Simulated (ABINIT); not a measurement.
**A GW run on Sr2TaGaO6 (I4/m) in ABINIT, with inputs changed**

Aim: change inputs of a GW run on Sr2TaGaO6 (I4/m) and see what moves.

Main program and level: ABINIT 10.8.3; LDA and many-body steps on it, plane waves.

### Step 1. Starting point

It takes space group I4/m (No. 87, tetragonal). Conventional cell: a = 5.575 Å, b = 5.575 Å, c = 7.895 Å, α = 90.00°, β = 90.00°, γ = 90.00°. Nearest to Sr lie 12 O at 2.70 to 2.89 Å. Ta has 6 O at 1.97 to 1.98 Å nearest. Nearest to Ga lie 6 O at 1.97 to 1.98 Å. O has 1 Ga at 1.97 Å and 1 Ta at 1.97 Å and 4 Sr at 2.79 Å nearest. O has 1 Ga at 1.98 Å and 1 Ta at 1.98 Å and 4 Sr at 2.70 to 2.89 Å nearest. Farther neighbours and most contacts between anions are not listed.

The cell and positions come from the Crystallography Open Database and are kept as given unless a step says otherwise. Spin-orbit coupling is left out unless a step names it.

### Step 2. Screening, 2×2×2 mesh, 93 bands, screening to 87.1 eV

This step: ABINIT 10.8.3; RPA screening on LDA, plane waves, norm-conserving pseudopotentials.

The RPA dielectric matrix is built and inverted for each q.

Input file run.abi:

```
acell 3*1.0 Angstrom
rprim 
  -2.787695000000 2.787695000000 3.947450000000
  2.787695000000 -2.787695000000 3.947450000000
  2.787695000000 2.787695000000 -3.947450000000
ntypat 4
znucl 38 73 31 8
natom 10
typat 1 1 2 3 4 4 4 4 4 4
xred 
  0.750000000000 0.250000000000 0.500000000000
  0.250000000000 0.750000000000 0.500000000000
  0.500000000000 0.500000000000 -0.000000000000
  -0.000000000000 -0.000000000000 -0.000000000000
  0.249900000000 0.249900000000 -0.000000000000
  0.750100000000 0.750100000000 -0.000000000000
  0.232700000000 0.267100000000 0.499800000000
  0.267100000000 0.767300000000 0.034400000000
  0.767300000000 0.732900000000 0.500200000000
  0.732900000000 0.232700000000 0.965600000000
pp_dirpath "pseudos"
pseudos "Sr.upf, Ta.upf, Ga.upf, O.upf"
ecut 62
ngkpt 2 2 2
nshiftk 1
shiftk 0 0 0
kptopt 1
chksymbreak 0
istwfk *1
occopt 1
irdwfk 1
optdriver 3
nband 93
ecuteps 3.2
inclvkb 2
awtr 1
symchi 1
indata_prefix "in"
outdata_prefix "out"
tmpdata_prefix "tmp"
```

Started as:

```bash
$ OMP_NUM_THREADS=1 mpirun -n 8 abinit run.abi > log
```

The log of the run:

```text
.Version 10.8.3 of ABINIT. v10.8.2 released Aug 2026.

 Symmetries : space group I4/m (# 87); Bravais tI (body-center tetrag.)
[... echo of the input left out ...]
== DATASET  1 ==================================================================
-   mpi_nproc: 8, omp_nthreads: 1 (-1 if OMP is not activated)

--- !DatasetInfo
iteration_state: {dtset: 1, }
dimensions: {natom: 10, nkpt: 4, mband: 93, nsppol: 1, nspinor: 1, nspden: 1, mpw: 19339, }
cutoff_energies: {ecut:  62.0, pawecutdg:  -1.0, }
electrons: {nelect:   1.04000000E+02, charge:   0.00000000E+00, occopt:   1.00000000E+00, tsmear:   1.00000000E-02, }

 SCREENING: Calculation of the susceptibility and dielectric matrices

 Based on a program developped by R.W. Godby, V. Olevano, G. Onida, and L. Reining.
 Incorporated in ABINIT by V. Olevano, G.-M. Rignanese, and M. Torrent.
.Using double precision arithmetic ; gwpc =  8

[... cell and pseudopotentials left out ...]
--------------------------------------------------------------------------------

 ==== K-mesh for the wavefunctions ====
 Number of points in the irreducible wedge :     4
[... list of points left out ...]
 Together with  8 symmetry operations and time-reversal symmetry
 yields     8 points in the full Brillouin Zone.

 ==== Q-mesh for the screening function ====
 Number of points in the irreducible wedge :     4
[... list of points left out ...]
 Together with  8 symmetry operations and time-reversal symmetry
 yields     8 points in the full Brillouin Zone.

 setmesh: FFT mesh size selected  =    45x   45x   45
          total number of points  =        91125

 vcoul_init : cutoff-mode = AUXILIARY_FUNCTION
 q-points for optical limit:   1
     1)      0.000010    0.000020    0.000030

- screening: taking advantage of time-reversal symmetry
- Maximum band index for partially occupied states nbvw = 52
- Remaining bands to be divided among processors   nbcw = 41
- Number of bands treated by each node ~5

 Number of electrons calculated from density =  104.0000; Expected =  104.0000
 average of density, n =  0.125594
 r_s =    1.2387
 omega_plasma =   34.1854 [eV]

 calculating chi0 at frequencies [eV] :
  1    0.000000E+00    0.000000E+00
  2    0.000000E+00    3.418538E+01

--------------------------------------------------------------------------------
  q-point number  1        q = ( 0.000000, 0.000000, 0.000000) [r.l.u.]
--------------------------------------------------------------------------------
[... chi0 elements left out ...]
 For q-point:  0.000010 0.000020 0.000030
  dielectric constant =   4.9772
  dielectric constant without local fields =   5.4229

  Average fulfillment of the sum rule on Im[epsilon] for q-point    1 :     23.36  [%]
[... wings left out ...]
  q-point number  2        q = ( 0.500000, 0.000000, 0.000000) [r.l.u.]
--------------------------------------------------------------------------------
[... chi0 elements left out ...]
  Average fulfillment of the sum rule on Im[epsilon] for q-point    2 :     30.55  [%]

 [... 2 further q-points ...]
```

Wall time 23 s (8 MPI ranks of AMD EPYC 9R45, shared host); peak memory 6.7 GiB; 3.1 min of CPU time.

This step gave:

| Item | Value |
| --- | --- |
| ε∞ with local fields, on this mesh, along the program's q direction | 4.977 |
| the same without local fields | 5.423 |
| plasma frequency | 34.19 eV |
| plane waves in the screening matrix | 255 |

Local fields lower ε∞ by 8 %. On a Γ-centred mesh this coarse the value itself is usually too large, while a short band sum pulls it down.

### Step 3. Base

The self-energy is evaluated for the states that the input lists, and the levels follow from it, in one-shot runs by the linearised quasiparticle equation.

This step: G0W0 on LDA, plane waves, norm-conserving pseudopotentials.

Changes to run.abi since step 2:

```diff
@@ -31,8 +31,15 @@
 irdwfk 1
-optdriver 3
+optdriver 4
 nband 93
+gwcalctyp 0
+ecutsigx 62
+symsigma 1
+nkptgw 1
+kptgw 
+  0.0000000000 0.0000000000 0.0000000000
+bdgw 
+  51 54
 ecuteps 3.2
-inclvkb 2
-awtr 1
-symchi 1
+irdscr 1
+ppmodel 1
 indata_prefix "in"
```

The log of the run:

```text
.Version 10.8.3 of ABINIT. v10.8.2 released Aug 2026.

 Symmetries : space group I4/m (# 87); Bravais tI (body-center tetrag.)
[... echo of the input left out ...]
== DATASET  1 ==================================================================
-   mpi_nproc: 8, omp_nthreads: 1 (-1 if OMP is not activated)

--- !DatasetInfo
iteration_state: {dtset: 1, }
dimensions: {natom: 10, nkpt: 4, mband: 93, nsppol: 1, nspinor: 1, nspden: 1, mpw: 19339, }
cutoff_energies: {ecut:  62.0, pawecutdg:  -1.0, }
electrons: {nelect:   1.04000000E+02, charge:   0.00000000E+00, occopt:   1.00000000E+00, tsmear:   1.00000000E-02, }

 SIGMA: Calculation of the GW corrections

 Based on a program developped by R.W. Godby, V. Olevano, G. Onida, and L. Reining.
 Incorporated in ABINIT by V. Olevano, G.-M. Rignanese, and M. Torrent.
.Using double precision arithmetic ; gwpc =  8

[... cell and pseudopotentials left out ...]
--------------------------------------------------------------------------------

 ==== K-mesh for the wavefunctions ====
 Number of points in the irreducible wedge :     4
[... list of points left out ...]
 Together with  8 symmetry operations and time-reversal symmetry
 yields     8 points in the full Brillouin Zone.

 ==== Q-mesh for screening function ====
 Number of points in the irreducible wedge :     4
[... list of points left out ...]
 Together with  8 symmetry operations and time-reversal symmetry
 yields     8 points in the full Brillouin Zone.

 vcoul_init : cutoff-mode = AUXILIARY_FUNCTION
 q-points for optical limit:   1
     1)      0.000010    0.000020    0.000030
 setmesh: FFT mesh size selected  =   120x  120x  120
          total number of points  =      1728000

 Number of electrons calculated from density =  104.0000; Expected =  104.0000
 average of density, n =  0.125594
 r_s =    1.2387
 omega_plasma =   34.1854 [eV]

 === KS Band Gaps ===
  >>>> For spin  1
   Minimum direct gap =   3.9809 [eV], located at k-point      :   0.0000  0.0000  0.0000
   Fundamental gap    =   3.9809 [eV], Top of valence bands at :   0.0000  0.0000  0.0000
                                       Bottom of conduction at :   0.0000  0.0000  0.0000
 SIGMA fundamental parameters:
 PLASMON POLE MODEL  1
 number of plane-waves for SigmaX                19339
 number of plane-waves for SigmaC and W            255
 number of plane-waves for wavefunctions         19339
 number of bands                                    93
 number of independent spin polarizations            1
 number of spinorial components                      1
 number of k-points in IBZ                           4
 number of q-points in IBZ                           4
 number of symmetry operations                       8
 number of k-points in BZ                            8
 number of q-points in BZ                            8
 number of frequencies for dSigma/dE                 9
 frequency step for dSigma/dE [eV]                0.25
 number of omega for Sigma on real axis              0
 max omega for Sigma on real axis  [eV]           0.00
 zcut for avoiding poles [eV]                     0.10

 EPSILON^-1 parameters (SCR file):
 dimension of the eps^-1 matrix on file            255
 dimension of the eps^-1 matrix used               255
 number of plane-waves for wavefunctions         19339
 number of bands                                    93
 number of q-points in IBZ                           4
 number of frequencies                               2
 number of real frequencies                          1
 number of imag frequencies                          1

 matrix elements of self-energy operator (all in [eV])

 Perturbative Calculation

--- !SelfEnergy_ee
iteration_state: {dtset: 1, }
kpoint     : [   0.000,    0.000,    0.000, ]
spin       : 1
KS_gap     :    3.981
QP_gap     :    5.717
Delta_QP_KS:    1.736
data: !SigmaeeData |
     Band     E0 <VxcDFT>   SigX SigC(E0)      Z dSigC/dE  Sig(E)    E-E0       E
       51   6.479 -19.904 -24.671   5.098   0.788  -0.268 -19.643   0.262   6.741
       52   6.479 -19.904 -24.671   5.098   0.788  -0.268 -19.643   0.262   6.741
       53  10.460 -17.218 -12.350  -2.487   0.839  -0.192 -15.220   1.998  12.458
       54  10.460 -17.218 -12.350  -2.487   0.839  -0.192 -15.220   1.998  12.458

== END DATASET(S) ==============================================================
================================================================================

 -outvars: echo values of variables after computation  --------
           etotal      0.0000000000E+00
            nband          93
             nkpt           4
          spgroup          87
 [... the other variables as echoed above ...]

 Calculation completed.
```

Run time: 11 s. Hardware: 8 MPI ranks; peak memory 9 GiB.

Numbers from this step:

```
G0W0 gap on the points computed              : 5.717 eV
starting gap on the mesh                     : 3.981 eV
k of the valence top                         : 0, 0, 0
k of the conduction bottom                   : 0, 0, 0
Z at the valence top                         : 0.788
Z at the conduction bottom                   : 0.839
least direct G0W0 gap on the computed points : 5.717 eV
```

The gap on the mesh goes from 3.98 eV to 5.72 eV, a correction of +1.74 eV.

### Step 4. Broadening of the poles

Changes to run.abi since step 3:

```diff
@@ -44,2 +44,3 @@
 ppmodel 1
+zcut 0.01 eV
 indata_prefix "in"
```

The log of the run:

```text
.Version 10.8.3 of ABINIT. v10.8.2 released Aug 2026.

 Symmetries : space group I4/m (# 87); Bravais tI (body-center tetrag.)
[... echo of the input left out ...]
== DATASET  1 ==================================================================
-   mpi_nproc: 8, omp_nthreads: 1 (-1 if OMP is not activated)

--- !DatasetInfo
iteration_state: {dtset: 1, }
dimensions: {natom: 10, nkpt: 4, mband: 93, nsppol: 1, nspinor: 1, nspden: 1, mpw: 19339, }
cutoff_energies: {ecut:  62.0, pawecutdg:  -1.0, }
electrons: {nelect:   1.04000000E+02, charge:   0.00000000E+00, occopt:   1.00000000E+00, tsmear:   1.00000000E-02, }

 SIGMA: Calculation of the GW corrections

 Based on a program developped by R.W. Godby, V. Olevano, G. Onida, and L. Reining.
 Incorporated in ABINIT by V. Olevano, G.-M. Rignanese, and M. Torrent.
.Using double precision arithmetic ; gwpc =  8

[... cell and pseudopotentials left out ...]
--------------------------------------------------------------------------------

 ==== K-mesh for the wavefunctions ====
 Number of points in the irreducible wedge :     4
[... list of points left out ...]
 Together with  8 symmetry operations and time-reversal symmetry
 yields     8 points in the full Brillouin Zone.

 ==== Q-mesh for screening function ====
 Number of points in the irreducible wedge :     4
[... list of points left out ...]
 Together with  8 symmetry operations and time-reversal symmetry
 yields     8 points in the full Brillouin Zone.

 vcoul_init : cutoff-mode = AUXILIARY_FUNCTION
 q-points for optical limit:   1
     1)      0.000010    0.000020    0.000030
 setmesh: FFT mesh size selected  =   120x  120x  120
          total number of points  =      1728000

 Number of electrons calculated from density =  104.0000; Expected =  104.0000
[...]
number of k-points in IBZ                           4
 number of q-points in IBZ                           4
 number of symmetry operations                       8
 number of k-points in BZ                            8
 number of q-points in BZ                            8
 number of frequencies for dSigma/dE                 9
 frequency step for dSigma/dE [eV]                0.25
 number of omega for Sigma on real axis              0
 max omega for Sigma on real axis  [eV]           0.00
 zcut for avoiding poles [eV]                     0.01

 EPSILON^-1 parameters (SCR file):
 dimension of the eps^-1 matrix on file            255
 dimension of the eps^-1 matrix used               255
 number of plane-waves for wavefunctions         19339
 number of bands                                    93
 number of q-points in IBZ                           4
 number of frequencies                               2
 number of real frequencies                          1
 number of imag frequencies                          1

 matrix elements of self-energy operator (all in [eV])

 Perturbative Calculation

--- !SelfEnergy_ee
iteration_state: {dtset: 1, }
kpoint     : [   0.000,    0.000,    0.000, ]
spin       : 1
KS_gap     :    3.981
QP_gap     :    5.717
Delta_QP_KS:    1.736
data: !SigmaeeData |
     Band     E0 <VxcDFT>   SigX SigC(E0)      Z dSigC/dE  Sig(E)    E-E0       E
       51   6.479 -19.904 -24.671   5.098   0.788  -0.268 -19.643   0.262   6.741
       52   6.479 -19.904 -24.671   5.098   0.788  -0.268 -19.643   0.262   6.741
       53  10.460 -17.218 -12.350  -2.487   0.839  -0.192 -15.220   1.998  12.458
       54  10.460 -17.218 -12.350  -2.487   0.839  -0.192 -15.220   1.998  12.458

== END DATASET(S) ==============================================================
================================================================================

 -outvars: echo values of variables after computation  --------
           etotal      0.0000000000E+00
            nband          93
             nkpt           4
          spgroup          87
 [... the other variables as echoed above ...]

 Calculation completed.
```

Run time: 11 s. Hardware: 8 MPI ranks; peak memory 9 GiB.

Numbers from this step:

```
G0W0 gap on the points computed              : 5.717 eV
starting gap on the mesh                     : 3.981 eV
k of the valence top                         : 0, 0, 0
k of the conduction bottom                   : 0, 0, 0
Z at the valence top                         : 0.788
Z at the conduction bottom                   : 0.839
least direct G0W0 gap on the computed points : 5.717 eV
```

Against G0W0 in ABINIT (2×2×2 mesh, 93 bands, screening to 87.1 eV, Godby-Needs plasmon pole), the gap moves by +0.000 eV.

### Step 5. Smaller part of the screening matrix

Changes to run.abi since step 4:

```diff
@@ -41,6 +41,5 @@
   51 54
-ecuteps 3.2
+ecuteps 1.6
 irdscr 1
 ppmodel 1
-zcut 0.01 eV
 indata_prefix "in"
```

The log of the run:

```text
.Version 10.8.3 of ABINIT. v10.8.2 released Aug 2026.

 Symmetries : space group I4/m (# 87); Bravais tI (body-center tetrag.)
[... echo of the input left out ...]
== DATASET  1 ==================================================================
-   mpi_nproc: 8, omp_nthreads: 1 (-1 if OMP is not activated)

--- !DatasetInfo
iteration_state: {dtset: 1, }
dimensions: {natom: 10, nkpt: 4, mband: 93, nsppol: 1, nspinor: 1, nspden: 1, mpw: 19339, }
cutoff_energies: {ecut:  62.0, pawecutdg:  -1.0, }
electrons: {nelect:   1.04000000E+02, charge:   0.00000000E+00, occopt:   1.00000000E+00, tsmear:   1.00000000E-02, }

 SIGMA: Calculation of the GW corrections

 Based on a program developped by R.W. Godby, V. Olevano, G. Onida, and L. Reining.
 Incorporated in ABINIT by V. Olevano, G.-M. Rignanese, and M. Torrent.
.Using double precision arithmetic ; gwpc =  8

[... cell and pseudopotentials left out ...]
--------------------------------------------------------------------------------

 ==== K-mesh for the wavefunctions ====
 Number of points in the irreducible wedge :     4
[... list of points left out ...]
 Together with  8 symmetry operations and time-reversal symmetry
 yields     8 points in the full Brillouin Zone.

 ==== Q-mesh for screening function ====
 Number of points in the irreducible wedge :     4
[... list of points left out ...]
 Together with  8 symmetry operations and time-reversal symmetry
 yields     8 points in the full Brillouin Zone.

 vcoul_init : cutoff-mode = AUXILIARY_FUNCTION
 q-points for optical limit:   1
     1)      0.000010    0.000020    0.000030
 setmesh: FFT mesh size selected  =   120x  120x  120
          total number of points  =      1728000

 Number of electrons calculated from density =  104.0000; Expected =  104.0000
[...]
number of k-points in IBZ                           4
 number of q-points in IBZ                           4
 number of symmetry operations                       8
 number of k-points in BZ                            8
 number of q-points in BZ                            8
 number of frequencies for dSigma/dE                 9
 frequency step for dSigma/dE [eV]                0.25
 number of omega for Sigma on real axis              0
 max omega for Sigma on real axis  [eV]           0.00
 zcut for avoiding poles [eV]                     0.10

 EPSILON^-1 parameters (SCR file):
 dimension of the eps^-1 matrix on file            255
 dimension of the eps^-1 matrix used                65
 number of plane-waves for wavefunctions         19339
 number of bands                                    93
 number of q-points in IBZ                           4
 number of frequencies                               2
 number of real frequencies                          1
 number of imag frequencies                          1

 matrix elements of self-energy operator (all in [eV])

 Perturbative Calculation

--- !SelfEnergy_ee
iteration_state: {dtset: 1, }
kpoint     : [   0.000,    0.000,    0.000, ]
spin       : 1
KS_gap     :    3.981
QP_gap     :    6.109
Delta_QP_KS:    2.128
data: !SigmaeeData |
     Band     E0 <VxcDFT>   SigX SigC(E0)      Z dSigC/dE  Sig(E)    E-E0       E
       51   6.479 -19.904 -24.671   4.258   0.826  -0.211 -20.324  -0.420   6.059
       52   6.479 -19.904 -24.671   4.258   0.826  -0.211 -20.324  -0.420   6.059
       53  10.460 -17.218 -12.350  -2.862   0.852  -0.174 -15.510   1.708  12.168
       54  10.460 -17.218 -12.350  -2.862   0.852  -0.174 -15.510   1.708  12.168

== END DATASET(S) ==============================================================
================================================================================

 -outvars: echo values of variables after computation  --------
           etotal      0.0000000000E+00
            nband          93
             nkpt           4
          spgroup          87
 [... the other variables as echoed above ...]

 Calculation completed.
```

Wall time 10 s (8 MPI ranks); peak memory 9.1 GiB; 79 s of CPU time.

This step gave:

```
G0W0 gap on the points computed              : 6.109 eV
starting gap on the mesh                     : 3.981 eV
k of the valence top                         : 0, 0, 0
k of the conduction bottom                   : 0, 0, 0
Z at the valence top                         : 0.826
Z at the conduction bottom                   : 0.852
least direct G0W0 gap on the computed points : 6.109 eV
```

(Part 1 of 2 ends here.)

[Paths, hosts, dates, memory and timing lines, banners, echoed tables and standing remarks are left out of the program output.]

[Logs are printed without paths, hosts, clocks, repeated set-up lines and the standing remarks that a program may print on its own settings, such as how far it seeks lower states.]

[Runs of the session that timed out or met a known fault of the program may be left out.]

[Hosts, paths, dates, database ids (printed as entryN), source tags and the programs' standing remarks are cut or masked in the printed files.]

[G0W0 gaps are taken among the corrected bands and points alone; a level outside them can change the order at an edge.]

[Where the unnamed code stands beside ABINIT at settings called matched, ABINIT's density can come from a denser mesh and the files from another edition; pairs whose starting gaps differed by over 0.03 eV were left out, so agreement reads better than it is.]
